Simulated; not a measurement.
# Hf_Al (+1) in a 54-atom cell of AlN (F-43m)

How does the lattice of AlN (F-43m) respond to Hf_Al at charge +1, and which states lie at the filling edge? The model is a cell of 54 host atoms with 1 Al taken out and 1 Hf put in.

Calculated with an electronic-structure code; plane-wave PAW DFT, r2SCAN; relaxation and single points of a defect supercell at fixed charge in a uniform background.

## (1) Starting point

The cell holds 54 atoms: 26 Al, 27 N and 1 Hf. Its edges and angles: a = 9.269 Å, b = 9.269 Å, c = 9.269 Å, α = 60.0°, β = 60.0°, γ = 60.0°. It derives from AlN (space group F-43m). Nearest the centre at fractional (0.333, 0.667, 0.667): Hf35 at 0.00 Å, N34 at 1.89 Å, N30 at 1.89 Å, N18 at 1.89 Å, N36 at 1.89 Å, Al23 at 3.09 Å, Al31 at 3.09 Å, Al5 at 3.09 Å. The cell carries charge +1.

As a file:

```xyz
54
Lattice="0.0000 6.5542 6.5542 6.5542 0.0000 6.5542 6.5542 6.5542 0.0000" Properties=species:S:1:pos:R:3 pbc="T T T"
Al    0.0000    0.0000    0.0000
N     1.0924    1.0924    1.0924
Al    2.1847    2.1847    0.0000
N     3.2771    3.2771    1.0924
Al    4.3695    4.3695    0.0000
N     5.4618    5.4618    1.0924
Al    2.1847    0.0000    2.1847
N     3.2771    1.0924    3.2771
Al    4.3695    2.1847    2.1847
N     5.4618    3.2771    3.2771
Al    6.5542    4.3695    2.1847
N     7.6466    5.4618    3.2771
Al    4.3695    0.0000    4.3695
N     5.4618    1.0924    5.4618
Al    6.5542    2.1847    4.3695
N     7.6466    3.2771    5.4618
Al    8.7389    4.3695    4.3695
N     9.8313    5.4618    5.4618
Al    0.0000    2.1847    2.1847
N     1.0924    3.2771    3.2771
Al    2.1847    4.3695    2.1847
N     3.2771    5.4618    3.2771
Al    4.3695    6.5542    2.1847
N     5.4618    7.6466    3.2771
Al    2.1847    2.1847    4.3695
N     3.2771    3.2771    5.4618
Al    4.3695    4.3695    4.3695
N     5.4618    5.4618    5.4618
Al    6.5542    6.5542    4.3695
N     7.6466    7.6466    5.4618
Al    4.3695    2.1847    6.5542
N     5.4618    3.2771    7.6466
Al    6.5542    4.3695    6.5542
N     7.6466    5.4618    7.6466
Hf    8.7389    6.5542    6.5542
N     9.8313    7.6466    7.6466
Al    0.0000    4.3695    4.3695
N     1.0924    5.4618    5.4618
Al    2.1847    6.5542    4.3695
N     3.2771    7.6466    5.4618
Al    4.3695    8.7389    4.3695
N     5.4618    9.8313    5.4618
Al    2.1847    4.3695    6.5542
N     3.2771    5.4618    7.6466
Al    4.3695    6.5542    6.5542
N     5.4618    7.6466    7.6466
Al    6.5542    8.7389    6.5542
N     7.6466    9.8313    7.6466
Al    4.3695    4.3695    8.7389
N     5.4618    5.4618    9.8313
Al    6.5542    6.5542    8.7389
N     7.6466    7.6466    9.8313
Al    8.7389    8.7389    8.7389
N     9.8313    9.8313    9.8313
```

Known beforehand: the electronic dielectric constant, 4.64, and the static one, 8.51, computed on the host (DFPT, PBEsol, on the r2SCAN cell), and a cell off the functional's own equilibrium shifts the ionic part.

The cell's shortest repeat is 9.3 Å.

## (2) Relaxation, r2SCAN

Each atom starts 0.05 Å or so off its site in a random direction: a symmetric start keeps its symmetry, and would miss off-centre moves and Jahn–Teller distortions. Forces are taken at one point at (¼, ¼, ¼). The cell holds 1 electron fewer than the neutral one, with a uniform background that keeps it neutral on the whole.

The input, qp1.relax/input.yaml:

```yaml
crystal:
  lattice:
    - [0.0, 6.55418986, 6.55418986]
    - [6.55418986, 0.0, 6.55418986]
    - [6.55418986, 6.55418986, 0.0]
  atoms:
    - { symbol: Al, position: [0.0, 0.0, 0.0] }
    - { symbol: "N", position: [0.08333333, 0.08333333, 0.08333333] }
    - { symbol: Al, position: [0.0, 0.0, 0.33333333] }
    - { symbol: "N", position: [0.08333333, 0.08333333, 0.41666667] }
    - { symbol: Al, position: [0.0, 0.0, 0.66666667] }
    - { symbol: "N", position: [0.08333333, 0.08333333, 0.75] }
    - { symbol: Al, position: [0.0, 0.33333333, 0.0] }
    - { symbol: "N", position: [0.08333333, 0.41666667, 0.08333333] }
    - { symbol: Al, position: [0.0, 0.33333333, 0.33333333] }
    - { symbol: "N", position: [0.08333333, 0.41666667, 0.41666667] }
    - { symbol: Al, position: [0.0, 0.33333333, 0.66666667] }
    - { symbol: "N", position: [0.08333333, 0.41666667, 0.75] }
    - { symbol: Al, position: [0.0, 0.66666667, 0.0] }
    - { symbol: "N", position: [0.08333333, 0.75, 0.08333333] }
    - { symbol: Al, position: [0.0, 0.66666667, 0.33333333] }
    - { symbol: "N", position: [0.08333333, 0.75, 0.41666667] }
    - { symbol: Al, position: [0.0, 0.66666667, 0.66666667] }
    - { symbol: "N", position: [0.08333333, 0.75, 0.75] }
    - { symbol: Al, position: [0.33333333, 0.0, 0.0] }
    - { symbol: "N", position: [0.41666667, 0.08333333, 0.08333333] }
    - { symbol: Al, position: [0.33333333, 0.0, 0.33333333] }
    - { symbol: "N", position: [0.41666667, 0.08333333, 0.41666667] }
    - { symbol: Al, position: [0.33333333, 0.0, 0.66666667] }
    - { symbol: "N", position: [0.41666667, 0.08333333, 0.75] }
    - { symbol: Al, position: [0.33333333, 0.33333333, 0.0] }
    - { symbol: "N", position: [0.41666667, 0.41666667, 0.08333333] }
    - { symbol: Al, position: [0.33333333, 0.33333333, 0.33333333] }
    - { symbol: "N", position: [0.41666667, 0.41666667, 0.41666667] }
    - { symbol: Al, position: [0.33333333, 0.33333333, 0.66666667] }
    - { symbol: "N", position: [0.41666667, 0.41666667, 0.75] }
    - { symbol: Al, position: [0.33333333, 0.66666667, 0.0] }
    - { symbol: "N", position: [0.41666667, 0.75, 0.08333333] }
    - { symbol: Al, position: [0.33333333, 0.66666667, 0.33333333] }
    - { symbol: "N", position: [0.41666667, 0.75, 0.41666667] }
    - { symbol: Hf, position: [0.33333333, 0.66666667, 0.66666667] }
    - { symbol: "N", position: [0.41666667, 0.75, 0.75] }
    - { symbol: Al, position: [0.66666667, 0.0, 0.0] }
    - { symbol: "N", position: [0.75, 0.08333333, 0.08333333] }
    - { symbol: Al, position: [0.66666667, 0.0, 0.33333333] }
    - { symbol: "N", position: [0.75, 0.08333333, 0.41666667] }
    - { symbol: Al, position: [0.66666667, 0.0, 0.66666667] }
    - { symbol: "N", position: [0.75, 0.08333333, 0.75] }
    - { symbol: Al, position: [0.66666667, 0.33333333, 0.0] }
    - { symbol: "N", position: [0.75, 0.41666667, 0.08333333] }
    - { symbol: Al, position: [0.66666667, 0.33333333, 0.33333333] }
    - { symbol: "N", position: [0.75, 0.41666667, 0.41666667] }
    - { symbol: Al, position: [0.66666667, 0.33333333, 0.66666667] }
    - { symbol: "N", position: [0.75, 0.41666667, 0.75] }
    - { symbol: Al, position: [0.66666667, 0.66666667, 0.0] }
    - { symbol: "N", position: [0.75, 0.75, 0.08333333] }
    - { symbol: Al, position: [0.66666667, 0.66666667, 0.33333333] }
    - { symbol: "N", position: [0.75, 0.75, 0.41666667] }
    - { symbol: Al, position: [0.66666667, 0.66666667, 0.66666667] }
    - { symbol: "N", position: [0.75, 0.75, 0.75] }
  host:
    repeats: [3, 3, 3]
    atoms:
      - { symbol: Al, position: [0.0, 0.0, 0.0] }
      - { symbol: "N", position: [0.25, 0.25, 0.25] }
total_charge: 1
basis:
  ecutwfc: 500
  xc_grid: 2
hamiltonian:
  xc: r2scan
  pseudopotentials: { kind: paw, paw: { folder: soft_1 } }
kpoints:
  mp_grid: { grid: [1, 1, 1], shift: [0.25, 0.25, 0.25] }
scf:
  occupations: { method: fixed }
  max_iter: 60
output:
  forces: true
  charged_corrections:
    epsilon: 4.64
    static_epsilon: 8.51
    defect_position: [0.333333, 0.666667, 0.666667]
relax:
  f_tol: 0.02
  max_steps: 80
  random_displacement: { amplitude: 0.05, seed: 5151 }
checkpoint:
  write: "../qp1.relax.run"
  compress: false
  write_wavefunctions: true
  write_every: 100000
```

Command:

```
$ dft run input.yaml --threads 4 --pin off --max-ram 7536MiB --backend cpu --events-out ev --progress --plain --runs-dir out
```

Numbers of over 12 decimals in the logs are rounded to 6 here.

The program printed:

```text
[... repeated set-up lines and file paths are left out, and long positions are rounded to six places ...]
Engine: dft, x86_64-unknown-linux-gnu
Pseudopotentials: kind: paw
Pseudopotential: Al, paw, valence charge 3, recommended cutoff 500 eV (meta_gga), soft_1/Al.paw
Pseudopotential: N, paw, valence charge 5, recommended cutoff 500 eV (meta_gga), soft_1/N.paw
Pseudopotential: Hf, paw, valence charge 26, recommended cutoff 500 eV (meta_gga), soft_1/Hf.paw
Functional definition: r2SCAN
  parameter k0 = 0.174
  parameter k1 = 0.065
  parameter a1 = 4.9479
  exchange = r2scan_x(k0 = k0, k1 = k1, a1 = a1)
  correlation = r2scan_c
Crystal: 54 atoms, lattice volume = 563.102 Å³
Basis set: ecut = 500 eV, 14331 PW (Γ), exchange–correlation on 144×144×144 points (8 copies of the dense FFT grid, shifted against one another)
Bands: 173, of which v1, the nominal top of the filled ones, is band 119 counted from 1 (118 counted from 0)
Symmetry: 1 space group operations
k-points: 1
Non-local potential: Al, projectors of the file, l = 0: 2, l = 1: 2, l = 2: 1
Non-local potential: N, projectors of the file, l = 0: 2, l = 1: 2, l = 2: 1
Non-local potential: Hf, projectors of the file, l = 0: 3, l = 1: 2, l = 2: 2, l = 3: 3
PAW form: soft (Blöchl's): semilocal exchange-correlation on the pseudo side does not see the compensation charge
PAW frozen core: Al, regenerated for the run's functional (the file was generated under x = pbe(κ = 0.804, μ = 0.219515), c = pbe(β = 0.066725))
PAW frozen core: N, regenerated for the run's functional (the file was generated under x = pbe(κ = 0.804, μ = 0.219515), c = pbe(β = 0.066725))
PAW frozen core: Hf, regenerated for the run's functional (the file was generated under x = pbe(κ = 0.804, μ = 0.219515), c = pbe(β = 0.066725))
PAW one-centre angular grid: Al, 302 points (default); XC on 160 Gauss nodes
PAW one-centre angular grid: N, 302 points (default); XC on 160 Gauss nodes
PAW one-centre angular grid: Hf, 974 points (default); XC on 224 Gauss nodes
Initial density: superposition of atomic densities (chi_scale 0.1, normalization cell, long waves kept (reshape's long-wave potential 0.43 eV rms))
Initial wavefunctions: pseudopotential atomic-orbital guess
Functional: x = r2scan, c = r2scan; τ floored in thin density (d = 2e-4 eV/Å³)
SCF iter   1: F=—  HF=-40308.972747 eV  |F-HF|=—  |Δ(HF+E_count)|=         —  Δρ=1.43e-1  dr2=1.71e2  dr2_τ=1.56e1  ethr=3.10e-3  ⟨swp⟩=4.0  Hψ=580  notcnv=0  defer=52
preconditioner: auto → Resta (q_TF=auto, 2.364 Å⁻¹)  ε∞=3.5  [insulator: Δε(μ)=0.501 eV  Ē_g=14.566 eV  n_scr=136 (ndim 8)  ℏωp=23.0 eV  f_vac=0.000  ε∞_Penn≈3.5]
SCF iter   2: F=—  HF=-40265.242439 eV  |F-HF|=—  |Δ(HF+E_count)|=    4.37e1  Δρ=5.14e-2  dr2=1.53e1  dr2_τ=3.07e0  ethr=3.10e-3  ⟨swp⟩=4.0  Hψ=404  notcnv=0  defer=50
SCF iter   3: F=—  HF=-40265.808425 eV  |F-HF|=—  |Δ(HF+E_count)|=   5.66e-1  Δρ=2.74e-2  dr2=3.13e0  dr2_τ=3.70e-1  ethr=3.10e-3  ⟨swp⟩=3.0  Hψ=405  notcnv=0  defer=50
SCF iter   4: F=—  HF=-40265.627019 eV  |F-HF|=—  |Δ(HF+E_count)|=   1.81e-1  Δρ=1.24e-2  dr2=6.01e-1  dr2_τ=6.18e-2  ethr=1.32e-3  ⟨swp⟩=3.0  Hψ=306  notcnv=0  defer=51
SCF iter   5: F=—  HF=-40265.704978 eV  |F-HF|=—  |Δ(HF+E_count)|=   7.80e-2  Δρ=2.93e-3  dr2=3.39e-2  dr2_τ=8.62e-3  ethr=2.53e-4  ⟨swp⟩=2.0  Hψ=213  notcnv=0  defer=52
SCF iter   6: F=—  HF=-40265.700274 eV  |F-HF|=—  |Δ(HF+E_count)|=   4.70e-3  Δρ=1.23e-3  dr2=6.16e-3  dr2_τ=1.39e-3  ethr=1.42e-5  ⟨swp⟩=2.0  Hψ=244  notcnv=0  defer=52
SCF iter   7: F=—  HF=-40265.698798 eV  |F-HF|=—  |Δ(HF+E_count)|=   1.48e-3  Δρ=2.97e-4  dr2=4.34e-4  dr2_τ=3.68e-5  ethr=2.59e-6  ⟨swp⟩=2.0  Hψ=294  notcnv=0  defer=52
SCF iter   8: F=—  HF=-40265.699188 eV  |F-HF|=—  |Δ(HF+E_count)|=   3.90e-4  Δρ=9.72e-5  dr2=5.02e-5  dr2_τ=5.77e-6  ethr=1.82e-7  ⟨swp⟩=2.0  Hψ=244  notcnv=0  defer=52
SCF iter   9: F=—  HF=-40265.699188 eV  |F-HF|=—  |Δ(HF+E_count)|=   2.18e-7  Δρ=5.49e-5  dr2=1.71e-5  dr2_τ=2.83e-6  ethr=4.20e-9  ⟨swp⟩=4.0  Hψ=503  notcnv=0
SCF iter  10: F=-40265.699184 eV  HF=-40265.699185 eV  |F-HF|=5.40e-7  |Δ(HF+E_count)|=   3.35e-6  Δρ=1.30e-5  dr2=9.21e-7  dr2_τ=2.17e-7  ethr=4.20e-9  ⟨swp⟩=4.0  Hψ=460  notcnv=0
SCF 1 converged in 10 iterations: F = -40265.699184 eV  dr2 = 9.21e-7
  greatest PAW one-centre occupation: 0.998 electrons in one spin orbital (limit 2), on the Hf atom at site 34 (counted from 0), in its partial waves of l = 3
relax step   1: F+E_penalty+E_count = -40265.69918410 eV  Δ(F+E_penalty+E_count) = +0.000e0 eV  max|allowed force component| = 2.373e0 eV/Å  Δτ_max = 0.0000 Å  (10 SCF iters, dr2 threshold 1.00e-5 eV, accepted)
[... the SCF cycles and remarks between the steps are left out from here to the last step ...]
relax step   2: F+E_penalty+E_count = -40267.65200634 eV  Δ(F+E_penalty+E_count) = -1.953e0 eV  max|allowed force component| = 9.387e-1 eV/Å  Δτ_max = 0.1169 Å  (6 SCF iters, dr2 threshold 1.00e-4 eV, accepted)
relax step   3: F+E_penalty+E_count = -40268.01230238 eV  Δ(F+E_penalty+E_count) = -3.603e-1 eV  max|allowed force component| = 7.085e-1 eV/Å  Δτ_max = 0.0834 Å  (6 SCF iters, dr2 threshold 5.51e-5 eV, accepted)
relax step   4: F+E_penalty+E_count = -40268.06370624 eV  Δ(F+E_penalty+E_count) = -5.140e-2 eV  max|allowed force component| = 1.476e-1 eV/Å  Δτ_max = 0.0854 Å  (6 SCF iters, dr2 threshold 7.86e-5 eV, accepted)
relax step   5: F+E_penalty+E_count = -40268.06392518 eV  Δ(F+E_penalty+E_count) = -2.189e-4 eV  max|allowed force component| = 6.226e-2 eV/Å  Δτ_max = 0.0079 Å  (5 SCF iters, dr2 threshold 1.36e-6 eV, accepted)
SCF iter   1: F=—  HF=-40268.066955 eV  |F-HF|=—  |Δ(HF+E_count)|=         —  Δρ=4.42e-4  dr2=1.03e-3  dr2_τ=2.53e-3  ethr=8.25e-6  ⟨swp⟩=4.0  Hψ=331  notcnv=0  defer=51
SCF iter   2: F=—  HF=-40268.066800 eV  |F-HF|=—  |Δ(HF+E_count)|=   1.55e-4  Δρ=2.08e-4  dr2=2.51e-4  dr2_τ=4.44e-6  ethr=4.33e-7  ⟨swp⟩=2.0  Hψ=302  notcnv=0  defer=51
SCF iter   3: F=—  HF=-40268.066730 eV  |F-HF|=—  |Δ(HF+E_count)|=   6.97e-5  Δρ=4.87e-5  dr2=8.50e-6  dr2_τ=1.00e-6  ethr=1.05e-7  ⟨swp⟩=2.0  Hψ=249  notcnv=0  defer=50
SCF iter   4: F=—  HF=-40268.066479 eV  |F-HF|=—  |Δ(HF+E_count)|=   2.51e-4  Δρ=2.24e-5  dr2=2.59e-6  dr2_τ=4.05e-7  ethr=3.57e-9  ⟨swp⟩=2.0  Hψ=246  notcnv=0  defer=45
SCF iter   5: F=—  HF=-40268.066477 eV  |F-HF|=—  |Δ(HF+E_count)|=   1.77e-6  Δρ=8.31e-6  dr2=2.74e-7  dr2_τ=1.98e-8  ethr=1.09e-9  ⟨swp⟩=2.0  Hψ=245  notcnv=0  defer=45
SCF iter   6: F=-40268.066477 eV  HF=-40268.066477 eV  |F-HF|=1.24e-8  |Δ(HF+E_count)|=   9.03e-8  Δρ=3.08e-6  dr2=4.28e-8  dr2_τ=7.32e-9  ethr=4.20e-11  ⟨swp⟩=4.0  Hψ=487  notcnv=0
SCF 6 converged in 6 iterations: F = -40268.066477 eV  dr2 = 4.28e-8
relax step   6: F+E_penalty+E_count = -40268.06647735 eV  Δ(F+E_penalty+E_count) = -2.552e-3 eV  max|allowed force component| = 1.062e-2 eV/Å  Δτ_max = 0.0039 Å  (6 SCF iters, accepted)
NSCF: frozen V_eff on 1 k-points
the band table was solved once a step of the walk had ended and its energy, with any forces and stress, was formed, with the checks that follow a solve (937 applications of the Hamiltonian). They found nothing against the state; [...]
iter 1 solved again at ethr=1.80e-11 eV; its pass at ethr=3.10e-3 eV (dr2=4.29e-8 eV) is discarded
SCF iter   1: F=—  HF=-40268.066477 eV  |F-HF|=—  |Δ(HF+E_count)|=         —  Δρ=3.08e-6  dr2=4.28e-8  dr2_τ=7.32e-9  ethr=1.80e-11  ⟨swp⟩=1.0  Hψ=480  notcnv=0
SCF iter   2: F=-40268.066477 eV  HF=-40268.066477 eV  |F-HF|=4.43e-9  |Δ(HF+E_count)|=   2.00e-9  Δρ=1.28e-6  dr2=6.20e-9  dr2_τ=1.08e-9  ethr=1.80e-11  ⟨swp⟩=3.0  Hψ=415  notcnv=0
SCF 7 converged in 2 iterations: F = -40268.066477 eV  dr2 = 6.20e-9
NSCF: frozen V_eff on 1 k-points
the band table was solved once a step of the walk had ended and its energy, with any forces and stress, was formed, with the checks that follow a solve (656 applications of the Hamiltonian). They found nothing against the state; [...]
SCF converged after 2 iterations
Free energy (F): -40268.066477 eV
Harris-Foulkes:  -40268.066477 eV  (|F-HF|=4.43e-9)
Internal energy: -40268.066477 eV  (E = F + TS)
E sigma→0 (E₀):  -40268.066477 eV
Fermi energy:    7.198281 eV
--- Per-component energies (eV) ---
  E_band       = 150.502120
  E_kinetic    = 4649.838289
  E_local      = -15905.713253  (includes V_loc(G=0)·N_el)
  E_nonlocal   = 1224.619917
  E_hartree    = 7078.015715
  E_xc         = -2810.917714
  E_vxc        = -3423.133313  (∫ρ·V_xc dr)
  E_paw        = -23584.348553  (= ΣΔE_a)
  E_vpaw       = -732.850124  (= ΣTr[D̂ρ^β])
  E_aug_tail   = -0.000064  (compensation charges beyond the density's cutoff)
  E_vtau       = 181.707994  (kinetic-family band-sum trace: ∫τ·v_τ [+ j·A + Jᵃ·Aᵃ] dr)
  E_ewald      = -10917.521307
  E_core_change = -2.039506  (= ΣΔE_core)
  E_smearing   = -0.000000  (= −TS)
  E_closure    = 0.000000  (closes the sum)
  E_deformation_potential = 17.769114  (in the stress; not in F)
  Σ components = -40268.066477   (vs F -40268.066477, Δ=0.00e0)
--- Forces (eV/Å), atoms counted from 1 ---
  atom   1  Al    -0.00327634    -0.00003908     0.00280629
  atom   2  N      0.00078827    -0.00315707    -0.00314059
  [... 2 atoms left out ...]
  atom   5  Al     0.00275761    -0.00198121     0.00547205
  [... 7 atoms left out ...]
  atom  13  Al     0.00690736     0.00492583     0.00070913
  [... 4 atoms left out ...]
  atom  18  N     -0.00503883     0.00434209     0.00401613
  [... 4 atoms left out ...]
  atom  23  Al    -0.00974246     0.00372389    -0.00170980
  [... 6 atoms left out ...]
  atom  30  N      0.00503036    -0.00325425     0.00561229
  atom  31  Al    -0.00604834    -0.00241707     0.00757907
  [... 2 atoms left out ...]
  atom  34  N      0.00245221     0.00307294    -0.00372401
  atom  35  Hf     0.00013133    -0.01042252    -0.00924567
  atom  36  N      0.00603536     0.01044576     0.00888473
  [... 16 atoms left out ...]
  atom  53  Al    -0.00025551    -0.00723736    -0.00538348
  [... 1 atom left out ...]
  max |Σ_I F_I| component: 1.10e-2 eV/Å
--- Charged-cell corrections in eV (Makov–Payne, q = +1.000 e, ε = 8.510) ---
  F (periodic)     = -40268.066477  (uncorrected; the corrections below are reported, never added to it)
  E_corr1          = +0.295917  (monopole, q²α_M/2εL)
  F Makov-Payne    = -40267.770561  (F + E_corr1; no measured alignment; for a localised charge, not one spread in a band: unchecked)
  no potential alignment in this run, which stands beside a crystal: run the host's input off dft write-host-input, and read the two finished runs by dft place-levels (neither reads a slab, a wire or a sheet, whose cell leaves a vacuum)
--- Band table (eV) ---
  k-point 0: bands = ["-54.2337", "-22.5230", "-22.5108", "-22.5106", [... 165 left out ...] "18.5547", "18.7577", "18.7578", "18.9279"]
--- Relaxed structure (6 steps of the walk, 6 accepted, 0 SCFs on fresh bases) ---
  F+E_penalty+E_count = -40268.06647735 eV   max|allowed force component| = 1.062e-2 eV/Å
  atoms:
    - { symbol: Al, position: [-0.000487, 0.000429, 0.000662] }
    - { symbol: N, position: [0.083746, 0.083521, 0.083732] }
    [... 2 atoms left out ...]
    - { symbol: Al, position: [-0.004663, 0.005971, 0.666376] }
    [... 7 atoms left out ...]
    - { symbol: Al, position: [-0.004662, 0.666141, 0.006189] }
    [... 4 atoms left out ...]
    - { symbol: N, position: [0.067139, 0.755839, 0.756063] }
    [... 4 atoms left out ...]
    - { symbol: Al, position: [0.332675, 0.005268, 0.666276] }
    [... 6 atoms left out ...]
    - { symbol: N, position: [0.422533, 0.400356, 0.756090] }
    - { symbol: Al, position: [0.332677, 0.666027, 0.005496] }
    [... 2 atoms left out ...]
    - { symbol: N, position: [0.422526, 0.755871, 0.400603] }
    - { symbol: Hf, position: [0.332693, 0.665885, 0.666118] }
    - { symbol: N, position: [0.421490, 0.754881, 0.755103] }
    [... 16 atoms left out ...]
    - { symbol: Al, position: [0.671896, 0.666066, 0.666291] }
    [... 1 atom left out ...]
```

The job ended after 63 s (4 threads of Intel Xeon Platinum 8259CL at 2.50GHz (Skylake/Cascade Lake), shared host; peak memory 1.3 GiB).

Step by step:

| step | energy less that of the first step (eV) | largest force component (eV/Å) |
| --- | --- | --- |
| 1 | 0.0000 | 2.3728 |
| 2 | -1.9528 | 0.9387 |
| 3 | -2.3131 | 0.7085 |
| 4 | -2.3645 | 0.1476 |
| 5 | -2.3647 | 0.0623 |
| 6 | -2.3673 | 0.0106 |

The atoms that moved most (Å, from the sites as typed, ahead of the random displacement, the mean shift of all atoms taken out):

| atom | dx | dy | dz | length |
| --- | --- | --- | --- | --- |
| N30 | -0.069 | 0.076 | -0.069 | 0.124 |
| N34 | -0.069 | -0.069 | 0.076 | 0.124 |
| N18 | 0.076 | -0.069 | -0.069 | 0.123 |
| N36 | 0.063 | 0.063 | 0.063 | 0.109 |
| Al33 | -0.038 | -0.038 | -0.007 | 0.054 |
| Al29 | -0.038 | -0.007 | -0.038 | 0.054 |
| Al17 | -0.006 | -0.038 | -0.038 | 0.054 |
| Al51 | -0.035 | 0.007 | 0.035 | 0.050 |

The largest force component ends at 0.0106 eV/Å, within the tolerance of 0.02 eV/Å. The energy fell by 2.37 eV, counted from the randomly displaced start.

Neighbours of Hf35 at the end:

| atom | distance (Å) |
| --- | --- |
| N34 | 2.010 |
| N30 | 2.010 |
| N18 | 2.010 |
| N36 | 2.019 |
| Al29 | 3.128 |
| Al33 | 3.129 |
| Al17 | 3.129 |
| Al47 | 3.139 |
| Al51 | 3.139 |
| Al25 | 3.139 |
| Al21 | 3.139 |
| Al13 | 3.140 |
| Al5 | 3.140 |
| Al53 | 3.146 |
| Al31 | 3.146 |
| Al23 | 3.146 |

(Continued in part 2 of 2.)

[Logs are printed without paths, hosts, clocks, repeated set-up lines and the standing remarks that a program may print on its own settings, such as how far it seeks lower states.]

[Hosts, paths, dates, database ids (printed as entryN), source tags and the programs' standing remarks are cut or masked in the printed files.]

[A defect's name tells the site on which it was built; relaxed atoms can leave that site.]

[For some hosts the program warned that the k-mesh of the response run may be too coarse for force constants and the static dielectric constant; such warnings are not shown here.]
